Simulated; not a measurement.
# Localised basis functions on I-43d (COD entry) Si3N4, size series (28 atoms)

Wanted: errors and times of a linear-scaling basis for I-43d (COD entry) Si3N4, size series (28 atoms). A setting counts as converged where the r.m.s. difference of forces stays under 1 % of the r.m.s. force.

Calculated with an electronic-structure code; Kohn-Sham DFT, PBE, PAW (set soft_2), plane waves.

### 1. The structure

The cell holds 28 atoms: 12 Si and 16 N. Cell: a = 6.475 Å, b = 6.475 Å, c = 6.475 Å, α = 90.0°, β = 90.0°, γ = 90.0°. It derives from Si3N4 (I-43d, COD entry), repeated 1×1×1. I-43d (COD entry) Si3N4 (cell 6.475, 6.475, 6.475, 90, 90, 90), 1 x 1 x 1 conventional cells; every coordinate displaced by a Gaussian of 0.03 Å.

Coordinates:

```xyz
28
Lattice="6.4747 0.0000 0.0000 0.0000 6.4747 0.0000 0.0000 0.0000 6.4747" Properties=species:S:1:pos:R:3 pbc="T T T"
Si    2.4133    3.2978    4.8792
Si    0.8016    3.2394    1.5994
Si    4.0642    6.4417    4.8637
Si    5.6720    6.4450    1.6454
Si    4.9331    2.4261    3.2374
Si    1.5989    0.8259    3.2498
Si    4.8123    4.0337    0.0451
Si    1.6051    5.6593    0.0359
Si    3.1839    4.8077    2.4262
Si    3.2655    1.6474    0.8224
Si    6.4673    4.8883    3.9878
Si    6.4616    1.6116    5.6666
N     1.8177    1.8293    1.8536
N     1.3886    4.6584    5.0722
N     4.6198    5.0633    1.4246
N     5.0452    1.4056    4.6692
N     3.4558    3.4366    3.4660
N     6.2609    3.0383    0.1665
N     0.1811    6.2582    3.0560
N     3.0814    0.1753    6.2750
N     5.0359    5.0861    5.0832
N     4.6625    1.4558    1.8490
N     1.4507    1.8051    4.6247
N     1.8310    4.7076    1.3841
N     0.2017    0.1878    0.2168
N     3.0109    6.2684    3.4174
N     3.4280    3.0388    6.2349
N     6.3302    3.4776    3.0330
```

### 2. Plane-wave single point

The first run fixes the reference, at a cutoff of 420 eV.

The input, input.yaml:

```yaml
crystal:
  lattice:
    - [6.4747, 0.0, 0.0]
    - [0.0, 6.4747, 0.0]
    - [0.0, 0.0, 6.4747]
  atoms:
    - { symbol: Si, position: [0.37273, 0.50933, 0.75358] }
    - { symbol: Si, position: [0.1238, 0.50032, 0.24703] }
    - { symbol: Si, position: [0.62771, 0.99491, 0.75119] }
    - { symbol: Si, position: [0.87603, 0.99542, 0.25413] }
    [... 18 atom lines left out ...]
    - { symbol: "N", position: [0.22405, 0.27879, 0.71428] }
    - { symbol: "N", position: [0.28279, 0.72707, 0.21377] }
    - { symbol: "N", position: [0.03115, 0.02901, 0.03349] }
    - { symbol: "N", position: [0.46502, 0.96814, 0.52781] }
    - { symbol: "N", position: [0.52944, 0.46933, 0.96296] }
    - { symbol: "N", position: [0.97769, 0.53711, 0.46844] }
kpoints:
  mp_grid: { grid: [2, 2, 2] }
hamiltonian:
  xc: pbe
scf:
  occupations: { method: fixed }
output:
  forces: true
  stress: true
  populations: true
  dos:
    method: { smearing: { sigma: 0.15 } }
    de: 0.1
    projected: { site_lists: { "N": ["N"], Si: [Si] } }
  eigenvalues: true
  write_density: true
  write_potential: true
  volumetric_format: npy
```

Launch:

```console
> dft run input.yaml --threads 4 --pin off --max-ram 8192MiB --backend cpu --events-out ev --progress --plain --runs-dir out
```

Numbers of over 12 decimals in the logs are rounded to 6 here.

The program printed:

```text
Engine: dft, aarch64-unknown-linux-gnu
Pseudopotentials: kind: paw
Pseudopotential: Si, paw, valence charge 4, recommended cutoff 420 eV (normal), Si.paw
Pseudopotential: N, paw, valence charge 5, recommended cutoff 420 eV (normal), N.paw
[... 5 lines on functional and potentials left out ...]
Crystal: 28 atoms, lattice volume = 271.431 Å³
Basis set: ecut = 420 eV, 5377 PW (Γ), exchange–correlation on 90×90×90 points (8 copies of the dense FFT grid, shifted against one another)
Bands: 92, of which v1, the nominal top of the filled ones, is band 64 counted from 1 (63 counted from 0)
Symmetry: 1 space group operations
Space group: P1 (ITA 1), of the structure as read, at distance tolerance 6.5e-5 Å
k-points: 8
[... 5 lines on functional and potentials left out ...]
Initial density: superposition of atomic densities (neutral atoms: chi_scale 0, normalization atom), corrected by the library's trained network
Initial wavefunctions: pseudopotential atomic-orbital guess
Functional: x = pbe(κ = 0.804, μ = 0.219515), c = pbe(β = 0.066725)
SCF iter   1: F=—  HF=-13799.935589 eV  |F-HF|=—  |Δ(HF+E_count)|=         —  Δρ=2.59e-3  dr2=9.28e-3  ethr=1.77e-3  ⟨swp⟩=5.0  Hψ=2901  notcnv=0  defer=196
preconditioner: auto → Resta (q_TF=auto, 2.407 Å⁻¹)  ε∞=4.3  [insulator: Δε(μ)=3.735 eV  Ē_g=14.100 eV  n_scr=80 (ndim 8)  ℏωp=25.5 eV  f_vac=0.000  ε∞_Penn≈4.3]
SCF iter   2: F=—  HF=-13799.936748 eV  |F-HF|=—  |Δ(HF+E_count)|=   1.16e-3  Δρ=1.33e-3  dr2=1.94e-3  ethr=7.25e-6  ⟨swp⟩=2.1  Hψ=1223  notcnv=0  defer=208
SCF iter   3: F=—  HF=-13799.937826 eV  |F-HF|=—  |Δ(HF+E_count)|=   1.08e-3  Δρ=3.14e-4  dr2=1.57e-4  ethr=1.51e-6  ⟨swp⟩=2.9  Hψ=1051  notcnv=0  defer=208
SCF iter   4: F=—  HF=-13799.937889 eV  |F-HF|=—  |Δ(HF+E_count)|=   6.30e-5  Δρ=6.31e-5  dr2=6.04e-6  ethr=1.23e-7  ⟨swp⟩=2.0  Hψ=1045  notcnv=0  defer=193
SCF iter   5: F=—  HF=-13799.937791 eV  |F-HF|=—  |Δ(HF+E_count)|=   9.77e-5  Δρ=2.24e-5  dr2=1.07e-6  ethr=4.72e-9  ⟨swp⟩=2.0  Hψ=1046  notcnv=0  defer=190
SCF iter   6: F=-13799.937792 eV  HF=-13799.937792 eV  |F-HF|=1.15e-8  |Δ(HF+E_count)|=   2.25e-7  Δρ=4.34e-6  dr2=3.73e-8  ethr=7.81e-11  ⟨swp⟩=18.6  Hψ=6666  notcnv=0
SCF 1 converged in 6 iterations: F = -13799.937792 eV  dr2 = 3.73e-8
  greatest PAW one-centre occupation: 0.793 electrons in one spin orbital (limit 2), on the N atom at site 23 (counted from 0), in its partial waves of l = 0
SCF converged after 6 iterations
Free energy (F): -13799.937792 eV
Harris-Foulkes:  -13799.937792 eV  (|F-HF|=1.15e-8)
Internal energy: -13799.937792 eV  (E = F + TS)
E sigma→0 (E₀):  -13799.937792 eV
Fermi energy:    9.467587 eV
--- Per-component energies (eV) ---
  E_band       = 277.877369
  E_kinetic    = 2698.864857
  E_local      = -3511.231591  (includes V_loc(G=0)·N_el)
  E_nonlocal   = 1017.536077
  E_hartree    = 1121.437507
  E_xc         = -1653.036227
  E_vxc        = -1823.367788  (∫ρ·V_xc dr)
  E_paw        = -8199.630267  (= ΣΔE_a)
  E_vpaw       = -346.804064  (= ΣTr[D̂ρ^β])
  E_aug_tail   = 0.001680  (compensation charges beyond the density's cutoff)
  E_ewald      = -5273.879828
  E_smearing   = -0.000000  (= −TS)
  E_closure    = -0.000000  (closes the sum)
  Σ components = -13799.937792   (vs F -13799.937792, Δ=0.00e0)
--- Forces (eV/Å), atoms counted from 1 ---
  atom   1  Si    -0.07442064    -1.43092090    -1.34095854
  atom   2  Si     0.55368608     0.16085359    -0.45326182
  atom   3  Si    -1.38667281     0.99819949    -0.74883954
  atom   4  Si    -0.85600763     0.77907320    -0.76456133
  atom   5  Si    -1.54465778     0.56744677     1.02191686
  atom   6  Si     1.04863600    -0.80169037    -0.24741469
  atom   7  Si     0.88643349     0.83752685    -1.39877032
  atom   8  Si     0.74289726     1.43758128    -2.11425627
  atom   9  Si     1.27298598     1.32756247     0.94855585
  atom  10  Si    -0.83125939    -1.18695095    -0.37910706
  atom  11  Si    -0.36718200    -0.90407435     3.02707196
  atom  12  Si     0.72146257    -0.33758808    -0.41486901
  atom  13  N      0.19237149     0.52654268    -1.14954659
  atom  14  N     -0.31547435     0.51728274    -0.09924226
[...]
atom  27  N      0.17942173    -0.29654021     1.41377921
  atom  28  N     -0.77009102    -0.90255682    -0.35539725
  max |Σ_I F_I| component: 2.21e-5 eV/Å
--- Stress (GPa, compression-positive) ---
        0.449939      -0.748709       1.256180
       -0.748708       3.391512      -0.698749
        1.256181      -0.698748       4.386920
  P = ⅓ Tr σ = 2.7428 GPa (27.428 kbar)
--- Band table (eV; the first three rows and the last of 8) ---
  k-point 0: bands = ["-8.8862", "-6.9993", "-6.8448", "-6.6980", [... 76 levels ...], "17.0350", "17.0960", "17.6307", "17.6646", "17.6935", "17.8412", "17.8963", "17.9762", "17.9924", "18.1199", "18.6665", "18.7908"]
[...]
--- Löwdin populations: 28 sites ---
  site symbol       q [e]
     0     Si      2.5803
     1     Si      2.6011
     2     Si      2.5900
[...]
27      N      5.9520
  spilling = 0.013758 (of n_electrons = 128.000000)
```

Elapsed: 6.9 s, on 4 threads of Arm Neoverse V2, shared host; peak memory 0.89 GiB.

Reading the cycles: dr2 is the Hartree energy of the density residual (eV), the measure of convergence; HF is the Harris–Foulkes estimate of the energy, which meets the free energy F at convergence.

Numbers from this run:

```yaml
free_energy: -13799.9378 eV
free_energy_per_atom: -492.8549 eV/atom
scf_cycles: 6
pressure: 2.743 GPa
r_m_s_force_component: 0.96 eV/Å
longest_force: 3.18 eV/Å
fermi_energy: 9.468 eV
spacing_of_highest_filled_and_lowest_empty_level: 3.745 eV
spilling_of_the_projection: 0.01376
```

The r.m.s. force component of 0.96 eV/Å and the pressure of 2.7 GPa set the scale for the differences below.

### 3. Support functions low

With localised support functions most steps grow linearly with size, though the diagonalisation grows faster unless the density matrix is cut; this run measures error and cost at this size. The level low gives here a grid of 36×36×36 points and a radius of 3.39 Å.

This step: Kohn-Sham DFT, PBE, PAW (set soft_2), localised support functions (low).

input.yaml, the sections that differ from step 2:

```yaml
scf:
  occupations: { method: fixed }
  eigensolver: { kind: { support_functions: { accuracy: low } } }
  max_iter: 150
output:
  forces: true
  eigenvalues: true
# crystal, kpoints, hamiltonian: as in step 2
```

The program printed:

```text
Warning: scf.eigensolver.kind.support_functions: disabling space-group detection — the functions' gradient is summed over unrotated k-points, so no spatial operation reduces the k-mesh or symmetrises the density; time reversal is kept, so that k and −k are solved as one point where they differ and the mesh holds both, and exact exchange and, on two spinor components, a DFT+U term hold to it where the run has them: [...]
settings of this run that can trade accuracy for cost: scf.eigensolver.kind.support_functions; scf.eigensolver.kind.support_functions.accuracy: low [...]
[...]
Crystal: 28 atoms, lattice volume = 271.431 Å³
Basis set: ecut = 420 eV, 5377 PW (Γ), exchange–correlation on 90×90×90 points (8 copies of the dense FFT grid, shifted against one another)
Bands: 77, of which v1, the nominal top of the filled ones, is band 64 counted from 1 (63 counted from 0)
Symmetry: 1 space group operations
k-points: 8
[...]
Eigensolver: Support functions (low, 36×36×36 points, laid for a spacing of at most 0.212739 Å, radius 3.386488 Å, 2 species' potentials softened for the grid, 2 wholly corrected for its errors in the mean over positions, 2 with the egg-box correction, energy correction by stochastic trace)
[...]
SCF iter   1: F=—  HF=-13806.767211 eV  |F-HF|=—  |Δ(HF+E_count)|=         —  Δρ=1.50e-1  dr2=6.50e1  ethr=1.00e-1
[...]
SCF iter   8: F=—  HF=-13800.007510 eV  |F-HF|=—  |Δ(HF+E_count)|=   1.73e-3  Δρ=6.40e-5  dr2=4.57e-6  ethr=1.99e-8  κ⁻¹=8.6e-7(r=6)
SCF iter   9: F=-13800.008625 eV  HF=-13800.008625 eV  |F-HF|=2.48e-9  |Δ(HF+E_count)|=   1.12e-3  Δρ=1.16e-5  dr2=1.86e-7  ethr=3.57e-9
SCF 1 converged in 9 iterations: F = -13800.019733 eV  dr2 = 1.86e-7
[...]
SCF converged after 9 iterations
Stability not checked: this state was not tested for a lower state beside it, because the mixer in use, unlike msr1, does not test its closes by its own steps (another_mixer; see scf.mixing.algorithm and scf.lower_state_search)
Free energy (F): -13800.019733 eV
[...]
Internal energy: -13800.019733 eV  (E = F + TS)
E sigma→0 (E₀):  -13800.019733 eV
Fermi energy:    9.467510 eV
[...]
Σ components = -13800.019733   (vs F -13800.019733, Δ=0.00e0)
--- Forces (eV/Å), atoms counted from 1 ---
  atom   1  Si    -0.07357350    -1.43102972    -1.34112756
  atom   2  Si     0.55301734     0.16140464    -0.45389093
  atom   3  Si    -1.38772008     0.99892885    -0.74879952
  atom   4  Si    -0.85560770     0.77976733    -0.76424561
[...]
atom  28  N     -0.76978208    -0.90280935    -0.35514585
  max |Σ_I F_I| component: 1.68e-3 eV/Å
--- Band table (eV; the first three rows and the last of 8) ---
[...]
```

Run time: 44 s. Hardware: 4 threads; peak memory 1 GiB.

The program notes that the band table was not solved further than the SCF left it and it switched symmetry off.

Keys that differ from the reference: support_functions.accuracy = "low" and scf.max_iter = 150.

Forces differ from the reference by 0.52 meV/Å r.m.s., 0.054 % of their size, well within a tolerance of 1 %; the energy by -2.9 meV/atom. It took 44 s and 9 cycles; the reference's time can't be set against it, since the two runs asked for unlike analyses.

### 4. Support functions medium

The level medium is asked for. Here it resolves to the same grid and radius as in the run with support functions low, so the basis is not new.

This step: Kohn-Sham DFT, PBE, PAW (set soft_2), localised support functions (medium).

input.yaml, the sections that differ from step 3:

```yaml
scf:
  occupations: { method: fixed }
  eigensolver: { kind: { support_functions: { accuracy: medium } } }
  max_iter: 150
# crystal, kpoints, hamiltonian, output: as in step 3
```

The program printed:

```text
[...]
Crystal: 28 atoms, lattice volume = 271.431 Å³
Basis set: ecut = 420 eV, 5377 PW (Γ), exchange–correlation on 90×90×90 points (8 copies of the dense FFT grid, shifted against one another)
Bands: 77, of which v1, the nominal top of the filled ones, is band 64 counted from 1 (63 counted from 0)
Symmetry: 1 space group operations
k-points: 8
[...]
Eigensolver: Support functions (medium, 36×36×36 points, laid for a spacing of at most 0.212739 Å, radius 3.386488 Å, 2 species' potentials softened for the grid, 2 wholly corrected for its errors in the mean over positions, 2 with the egg-box correction, energy correction by stochastic trace)
[...]
SCF iter   1: F=—  HF=-13806.767211 eV  |F-HF|=—  |Δ(HF+E_count)|=         —  Δρ=1.50e-1  dr2=6.50e1  ethr=1.00e-1
[...]
SCF iter   8: F=—  HF=-13800.007510 eV  |F-HF|=—  |Δ(HF+E_count)|=   1.73e-3  Δρ=6.40e-5  dr2=4.57e-6  ethr=1.99e-8  κ⁻¹=8.6e-7(r=6)
SCF iter   9: F=-13800.008625 eV  HF=-13800.008625 eV  |F-HF|=2.48e-9  |Δ(HF+E_count)|=   1.12e-3  Δρ=1.16e-5  dr2=1.86e-7  ethr=3.57e-9
SCF 1 converged in 9 iterations: F = -13800.019733 eV  dr2 = 1.86e-7
[...]
SCF converged after 9 iterations
[...]
Free energy (F): -13800.019733 eV
[...]
Internal energy: -13800.019733 eV  (E = F + TS)
E sigma→0 (E₀):  -13800.019733 eV
Fermi energy:    9.467510 eV
[...]
Σ components = -13800.019733   (vs F -13800.019733, Δ=0.00e0)
--- Forces (eV/Å), atoms counted from 1 ---
  atom   1  Si    -0.07357350    -1.43102972    -1.34112756
  atom   2  Si     0.55301734     0.16140464    -0.45389093
  atom   3  Si    -1.38772008     0.99892885    -0.74879952
  atom   4  Si    -0.85560770     0.77976733    -0.76424561
[...]
atom  28  N     -0.76978208    -0.90280935    -0.35514585
  max |Σ_I F_I| component: 1.68e-3 eV/Å
--- Band table (eV; the first three rows and the last of 8) ---
[...]
```

It took 44 s on 4 threads; peak memory 1 GiB.

Keys that differ from the reference: support_functions.accuracy = "medium" and scf.max_iter = 150.

Forces differ from the reference by 0.52 meV/Å r.m.s., 0.054 % of their size, well within a tolerance of 1 %; the energy by -2.9 meV/atom. It took 44 s and 9 cycles; the reference's time can't be set against it, since the two runs asked for unlike analyses.

### 5. Support functions high

With localised support functions most steps grow linearly with size, though the diagonalisation grows faster unless the density matrix is cut; this run measures error and cost at this size. The level high gives here a grid of 48×48×48 points and a radius of 4.05 Å.

This step: Kohn-Sham DFT, PBE, PAW (set soft_2), localised support functions (high).

input.yaml, the sections that differ from step 4:

```yaml
scf:
  occupations: { method: fixed }
  eigensolver: { kind: { support_functions: { accuracy: high } } }
  max_iter: 150
# crystal, kpoints, hamiltonian, output: as in step 4
```

The program printed:

```text
[...]
Crystal: 28 atoms, lattice volume = 271.431 Å³
Basis set: ecut = 420 eV, 5377 PW (Γ), exchange–correlation on 120×120×120 points (8 copies of the dense FFT grid, shifted against one another)
Bands: 77, of which v1, the nominal top of the filled ones, is band 64 counted from 1 (63 counted from 0)
Symmetry: 1 space group operations
k-points: 8
[...]
Eigensolver: Support functions (high, 48×48×48 points, laid for a spacing of at most 0.171373 Å, radius 4.053006 Å, 1 species' potentials softened for the grid, 2 wholly corrected for its errors in the mean over positions, 2 with the egg-box correction, energy correction by stochastic trace)
[...]
SCF iter   1: F=—  HF=-13807.102861 eV  |F-HF|=—  |Δ(HF+E_count)|=         —  Δρ=1.52e-1  dr2=6.63e1  ethr=1.00e-1
[...]
SCF iter  14: F=—  HF=-13800.019546 eV  |F-HF|=—  |Δ(HF+E_count)|=   1.39e-4  Δρ=2.28e-6  dr2=1.38e-8  ethr=1.00e-12  κ⁻¹=8.1e-8(r=7)
SCF iter  15: F=-13800.019591 eV  HF=-13800.019591 eV  |F-HF|=1.57e-9  |Δ(HF+E_count)|=   4.55e-5  Δρ=1.87e-6  dr2=8.89e-9  ethr=1.00e-12
SCF 1 converged in 15 iterations: F = -13800.020673 eV  dr2 = 8.89e-9
[...]
SCF converged after 15 iterations
[...]
Free energy (F): -13800.020673 eV
[...]
Internal energy: -13800.020673 eV  (E = F + TS)
E sigma→0 (E₀):  -13800.020673 eV
Fermi energy:    9.467409 eV
[...]
Σ components = -13800.020673   (vs F -13800.020673, Δ=0.00e0)
--- Forces (eV/Å), atoms counted from 1 ---
  atom   1  Si    -0.07436614    -1.43074344    -1.34081064
  atom   2  Si     0.55359865     0.16082832    -0.45311872
  atom   3  Si    -1.38651623     0.99799442    -0.74869790
  atom   4  Si    -0.85586905     0.77897048    -0.76445237
[...]
atom  28  N     -0.76963650    -0.90227431    -0.35535871
  max |Σ_I F_I| component: 1.28e-4 eV/Å
--- Band table (eV; the first three rows and the last of 8) ---
[...]
```

The job ended after 2.8 min (4 threads; peak memory 2.4 GiB).

Keys that differ from the reference: support_functions.accuracy = "high" and scf.max_iter = 150.

Forces differ from the reference by 0.28 meV/Å r.m.s., 0.029 % of their size, well within a tolerance of 1 %; the energy by -3.0 meV/atom. It took 2.8 min and 15 cycles; the reference's time can't be set against it, since the two runs asked for unlike analyses.

### 6. Support functions medium, radius 2.88 Å

The radius confines each support function; a larger one gives more freedom and more work per atom.

This step: Kohn-Sham DFT, PBE, PAW (set soft_2), localised support functions (medium).

input.yaml, the sections that differ from step 5:

```yaml
scf:
  occupations: { method: fixed }
  eigensolver: { kind: { support_functions: { accuracy: medium, radius: 2.88 } } }
  max_iter: 150
# crystal, kpoints, hamiltonian, output: as in step 5
```

The program printed:

```text
Warning: scf.eigensolver.kind.support_functions: disabling space-group detection — the functions' gradient is summed over unrotated k-points, so no spatial operation reduces the k-mesh or symmetrises the density; time reversal is kept, so that k and −k are solved as one point where they differ and the mesh holds both, and exact exchange and, on two spinor components, a DFT+U term hold to it where the run has them: [...]
settings of this run that can trade accuracy for cost: scf.eigensolver.kind.support_functions [...]
Engine: dft, aarch64-unknown-linux-gnu
Pseudopotentials: kind: paw
Pseudopotential: Si, paw, valence charge 4, recommended cutoff 420 eV (normal), Si.paw
Pseudopotential: N, paw, valence charge 5, recommended cutoff 420 eV (normal), N.paw
[... 5 lines on functional and potentials left out ...]
Error: SCF: the radius of support functions is under 3.22 Å, the least for these sites at the functions' level (scf.eigensolver.kind.support_functions.accuracy). Use scf.eigensolver.kind: auto, or type scf.eigensolver.kind.support_functions.radius at least as long, [...]
```

Run time: 1.4 s. Hardware: 4 threads; peak memory 0.16 GiB.

The program refuses radii under 3.22 Å for these atoms at this level.

[end of part 1 of 3]

[Logs are printed without paths, hosts, clocks, repeated set-up lines and the standing remarks that a program may print on its own settings, such as how far it seeks lower states.]

[Hosts, paths, dates, database ids (printed as entryN), source tags and the programs' standing remarks are cut or masked in the printed files.]
